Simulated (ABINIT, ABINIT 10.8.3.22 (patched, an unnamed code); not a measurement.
# RbBr (Fm-3m): G0W0 with ABINIT, start to end

Aim: the G0W0 gap of RbBr (Fm-3m) on PBE, step by step.

Program: ABINIT 10.8.3.22 (patched build). Level of theory: PBE and many-body steps on it, plane waves. Results are calculated unless marked as measured.

The database entry behind the starting cell differs from later determinations by our own check (about 0.5 % short), so it need not match the best structure at ambient conditions.

### Step 1. The structure

It takes space group Fm-3m (No. 225, cubic). The conventional cell has a = 6.854 Å, b = 6.854 Å, c = 6.854 Å, α = 90.00°, β = 90.00°, γ = 90.00°. Nearest to Rb lie 6 Br at 3.43 Å. Br has 6 Rb at 3.43 Å nearest. Farther neighbours and most contacts between anions are not listed.

Coordinates:

```cif
data_structure
_symmetry_space_group_name_H-M 'P 1'
_symmetry_Int_Tables_number 1
_cell_length_a 4.8465
_cell_length_b 4.8465
_cell_length_c 4.8465
_cell_angle_alpha 60.000
_cell_angle_beta 60.000
_cell_angle_gamma 60.000
_cell_volume 80.50
loop_
_atom_site_label
_atom_site_type_symbol
_atom_site_fract_x
_atom_site_fract_y
_atom_site_fract_z
_atom_site_occupancy
Rb1 Rb 0.00000 0.00000 0.00000 1
Br2 Br 0.50000 0.50000 0.50000 1
```

The cell and positions come from the Crystallography Open Database and are kept as given unless a step says otherwise.

### Step 2. Ground state

This step: ABINIT 10.8.3.22 (patched build); DFT, PBE, plane waves, norm-conserving pseudopotentials.

The ground-state density comes first.

run.abi reads:

```
acell 3*1.0 Angstrom
rprim 
  0.000000000000 3.427000000000 3.427000000000
  3.427000000000 0.000000000000 3.427000000000
  3.427000000000 3.427000000000 -0.000000000000
ntypat 2
znucl 37 35
natom 2
typat 1 2
xred 
  0.000000000000 0.000000000000 0.000000000000
  0.500000000000 0.500000000000 0.500000000000
pp_dirpath "pseudos"
pseudos "Rb.upf, Br.upf"
ecut 19
ngkpt 6 6 6
nshiftk 1
shiftk 0 0 0
kptopt 1
chksymbreak 0
nband 13
occopt 1
tolvrs 1e-10
nstep 60
prtwf 0
optforces 0
optstress 0
indata_prefix "in"
outdata_prefix "out"
tmpdata_prefix "tmp"
```

The run is started by

```sh
abinit run.abi > log
```

Numbers of over 12 decimals in the logs are rounded to 6 here.

The log of the run:

```text
.Version 10.8.3.22 of ABINIT. v10.8.2 released Aug 2026.

 Symmetries : space group Fm -3 m (#225); Bravais cF (face-center cubic)
================================================================================
 Values of the parameters that define the memory need of the present run
     intxc =       0    ionmov =       0      iscf =       7    lmnmax =       6
     lnmax =       6     mgfft =      36  mpssoang =       3    mqgrid =    3001
     natom =       2  nloc_mem =       1    nspden =       1   nspinor =       1
    nsppol =       1      nsym =      48    n1xccc =    2501    ntypat =       2
    occopt =       1   xclevel =       2
-    mband =          13        mffmem =           1         mkmem =          16
       mpw =        2174          nfft =       46656          nkpt =          16
================================================================================
  Rough estimation (10% accuracy) of disk space for files :
================================================================================

--------------------------------------------------------------------------------
------------- Echo of variables that govern the present computation ------------
--------------------------------------------------------------------------------
 -outvars: echo values of preprocessed input variables --------
            acell      1.8897261259E+00  1.8897261259E+00  1.8897261259E+00 Bohr

      chksymbreak           0
             ecut      1.90000000E+01 Hartree
-          fftalg         112

              ixc     -101130
              kpt      0.00000000E+00  0.00000000E+00  0.00000000E+00
                       1.66666667E-01  0.00000000E+00  0.00000000E+00
                       3.33333333E-01  0.00000000E+00  0.00000000E+00
                       5.00000000E-01  0.00000000E+00  0.00000000E+00
                       1.66666667E-01  1.66666667E-01  0.00000000E+00
                       3.33333333E-01  1.66666667E-01  0.00000000E+00
                       5.00000000E-01  1.66666667E-01  0.00000000E+00
                      -3.33333333E-01  1.66666667E-01  0.00000000E+00
                      -1.66666667E-01  1.66666667E-01  0.00000000E+00
   [... 5 further rows ...]
                      -3.33333333E-01  3.33333333E-01  1.66666667E-01
                      -3.33333333E-01  5.00000000E-01  1.66666667E-01
         kptrlatt        6    0    0      0    6    0      0    0    6
          kptrlen      5.49514580E+01
P           mkmem          16
            natom           2
            nband          13
            ngfft          36      36      36
             nkpt          16
            nstep          60
             nsym          48
           ntypat           2
              occ      2.000000  2.000000  2.000000  2.000000  2.000000  2.000000
                       2.000000  2.000000  0.000000  0.000000  0.000000  0.000000
                       0.000000
        optforces           0
        optstress           0
            prtwf           0
            rprim      0.0000000000E+00  3.4270000000E+00  3.4270000000E+00
[...]
spgroup         225

           tolvrs      1.00000000E-10

             xred      0.0000000000E+00  0.0000000000E+00  0.0000000000E+00
[...]
znucl       37.00000   35.00000

================================================================================

 chkinp: Checking input parameters for consistency.

================================================================================
== DATASET  1 ==================================================================
-   mpi_nproc: 1, omp_nthreads: -1 (-1 if OMP is not activated)

--- !DatasetInfo
iteration_state: {dtset: 1, }
dimensions: {natom: 2, nkpt: 16, mband: 13, nsppol: 1, nspinor: 1, nspden: 1, mpw: 2174, }
cutoff_energies: {ecut:  19.0, pawecutdg:  -1.0, }
electrons: {nelect:   1.60000000E+01, charge:   0.00000000E+00, occopt:   1.00000000E+00, tsmear:   1.00000000E-02, }

 Real(R)+Recip(G) space primitive vectors, cartesian coordinates (Bohr,Bohr^-1):
 R(1)=  0.0000000  6.4760914  6.4760914  G(1)= -0.0772071  0.0772071  0.0772071
 R(2)=  6.4760914  0.0000000  6.4760914  G(2)=  0.0772071 -0.0772071  0.0772071
 R(3)=  6.4760914  6.4760914  0.0000000  G(3)=  0.0772071  0.0772071 -0.0772071
 Unit cell volume ucvol=  5.4321144E+02 bohr^3
 Angles (23,13,12)=  6.00000000E+01  6.00000000E+01  6.00000000E+01 degrees

 getcut: wavevector=  0.0000  0.0000  0.0000  ngfft=  36  36  36
         ecut(hartree)=     19.000   => boxcut(ratio)=   2.00324

--- Pseudopotential description ------------------------------------------------
- Rb Generated using ONCVPSP code by D. R. Hamann
- 37.00000   9.00000  171031                  znucl, zion, pspdat
12 -101130 2 -1 2308                          pspcod,pspxc,lmax,lloc,mmax
     nproj     2     2     2
  pspatm : epsatm=   34.45470878
         --- l  ekb(1:nproj) -->
[...]
pspatm: atomic psp has been read  and splines computed

- Br Generated using ONCVPSP code by D. R. Hamann
- 35.00000   7.00000  171031                  znucl, zion, pspdat
12 -101130 2 -1 1098                          pspcod,pspxc,lmax,lloc,mmax
     nproj     2     2     2
  pspatm : epsatm=   11.64859065
         --- l  ekb(1:nproj) -->
[...]
2    2.589748    0.385882
 pspatm: atomic psp has been read  and splines computed

   7.37652791E+02                                ecore*ucvol(ha*bohr**3)
--------------------------------------------------------------------------------

_setup2: Arith. and geom. avg. npw (full set) are    2148.356    2148.321

================================================================================

--- !BeginCycle
iteration_state: {dtset: 1, }
solver: {iscf: 7, nstep: 60, nline: 4, wfoptalg: 0, }
tolerances: {tolvrs: 1.00E-10, }

     iter   Etot(hartree)      deltaE(h)  residm     vres2
 ETOT  1  -42.919326766497    -4.292E+01 2.148E-02 5.695E+01
 ETOT  2  -42.937657193746    -1.833E-02 1.882E-02 2.540E+00
 ETOT  3  -42.938068935352    -4.117E-04 1.819E-03 3.897E-01
 ETOT  4  -42.938088369371    -1.943E-05 6.787E-04 3.269E-02
 ETOT  5  -42.938089964393    -1.595E-06 5.464E-04 3.243E-04
 ETOT  6  -42.938089977894    -1.350E-08 1.993E-04 1.758E-06
 ETOT  7  -42.938089978010    -1.157E-10 1.308E-04 9.622E-08
 ETOT  8  -42.938089978018    -8.050E-12 7.673E-05 2.875E-09
 ETOT  9  -42.938089978019    -8.740E-13 2.935E-05 6.802E-11

 At SCF step    9       vres2   =  6.80E-11 < tolvrs=  1.00E-10 =>converged.

--- !ResultsGS
iteration_state: {dtset: 1, }
comment   : Summary of ground state results
lattice_vectors:
- [  0.0000000,   6.4760914,   6.4760914, ]
- [  6.4760914,   0.0000000,   6.4760914, ]
- [  6.4760914,   6.4760914,  -0.0000000, ]
lattice_lengths: [   9.15858,    9.15858,    9.15858, ]
lattice_angles: [ 60.000,  60.000,  60.000, ] # degrees, (23, 13, 12)
lattice_volume:   5.4321144E+02
convergence: {deltae: -8.740E-13, res2:  6.802E-11, residm:  2.935E-05, diffor:  0.000E+00, }
etotal    :  -4.29380900E+01
entropy   :   0.00000000E+00
fermie    :  -3.82805169E-02
cartesian_stress_tensor: null
pressure_GPa: null
xred      :
- [  0.0000E+00,   0.0000E+00,   0.0000E+00, Rb]
- [  5.0000E-01,   5.0000E-01,   5.0000E-01, Br]
cartesian_forces: null
force_length_stats: {min: null, max: null, mean: null, }

 Integrated electronic density in atomic spheres:
 ------------------------------------------------
 Atom  Sphere_radius  Integrated_density
    1        2.00000          6.04011203
    2        2.00000          4.25675229
================================================================================

 ----iterations are completed or convergence reached----

 Mean square residual over all n,k,spin=   28.329E-08; max=  29.351E-06
 reduced coordinates (array xred) for    2 atoms
       0.000000000000      0.000000000000      0.000000000000
       0.500000000000      0.500000000000      0.500000000000
 rms dE/dt=  0.0000E+00; max dE/dt=  0.0000E+00; dE/dt below (all hartree)
    1       0.000000000000      0.000000000000      0.000000000000
    2       0.000000000000      0.000000000000      0.000000000000

 cartesian coordinates (angstrom) at end:
    1      0.000000     0.000000     0.000000
    2      3.427000     3.427000     3.427000
 length scales=  1.889726125908  1.889726125908  1.889726125908 bohr
              =  1.000000000000  1.000000000000  1.000000000000 angstroms
 prteigrs : about to open file out_EIG
 Fermi (or HOMO) energy (hartree) =  -0.03828   Average Vxc (hartree)=  -0.27156
 Eigenvalues (hartree) for nkpt=  16  k points:
 kpt#   1, nband= 13, wtk=  0.00463, kpt=  0.0000  0.0000  0.0000 (reduced coord)
  -0.93590   -0.48605   -0.35047   -0.35047   -0.35047   -0.03828   -0.03828   -0.03828
   0.12208    0.22944    0.22944    0.22944    0.26211
 prteigrs : prtvol=0 or 1, do not print more k-points.

--- !EnergyTerms
iteration_state     : {dtset: 1, }
comment             : Components of total free energy in Hartree
kinetic             :  1.16832611025297E+01
hartree             :  7.38146148238364E+00
xc                  : -1.22925326011360E+01
Ewald energy        : -2.83094525709479E+01
psp_core            :  1.35794780975051E+00
local_psp           : -2.38293239440944E+01
non_local_psp       :  1.07054874349584E+00
total_energy        : -4.29380899780185E+01
total_energy_eV     : -1.16840495105655E+03
band_energy         : -5.27028916340492E+00

== END DATASET(S) ==============================================================
================================================================================

 -outvars: echo values of variables after computation  --------
           etotal     -4.2938089978E+01
            nband          13
             nkpt          16
          spgroup         225
 [... the other variables as echoed above ...]

 Calculation completed.
```

Wall time 10 s (1 MPI rank of Arm Neoverse V2, shared host); peak memory 0.07 GiB.

This step gave:

```
total energy               : -1168.4050 eV
gap                        : 4.364 eV
k of the valence top       : 0, 0, 0
k of the conduction bottom : 0, 0, 0
least direct gap           : 4.364 eV
```

The gap is direct, at Γ.

(Part 1 of 3 ends here.)

[Paths, hosts, dates, memory and timing lines, banners, echoed tables and standing remarks are left out of the program output.]

[Logs are printed without paths, hosts, clocks, repeated set-up lines and the standing remarks that a program may print on its own settings, such as how far it seeks lower states.]

[Runs of the session that timed out or met a known fault of the program may be left out.]

[Hosts, paths, dates, database ids (printed as entryN), source tags and the programs' standing remarks are cut or masked in the printed files.]

[G0W0 gaps are taken among the corrected bands and points alone; a level outside them can change the order at an edge.]

[Where the unnamed code stands beside ABINIT at settings called matched, ABINIT's density can come from a denser mesh and the files from another edition; pairs whose starting gaps differed by over 0.03 eV were left out, so agreement reads better than it is.]
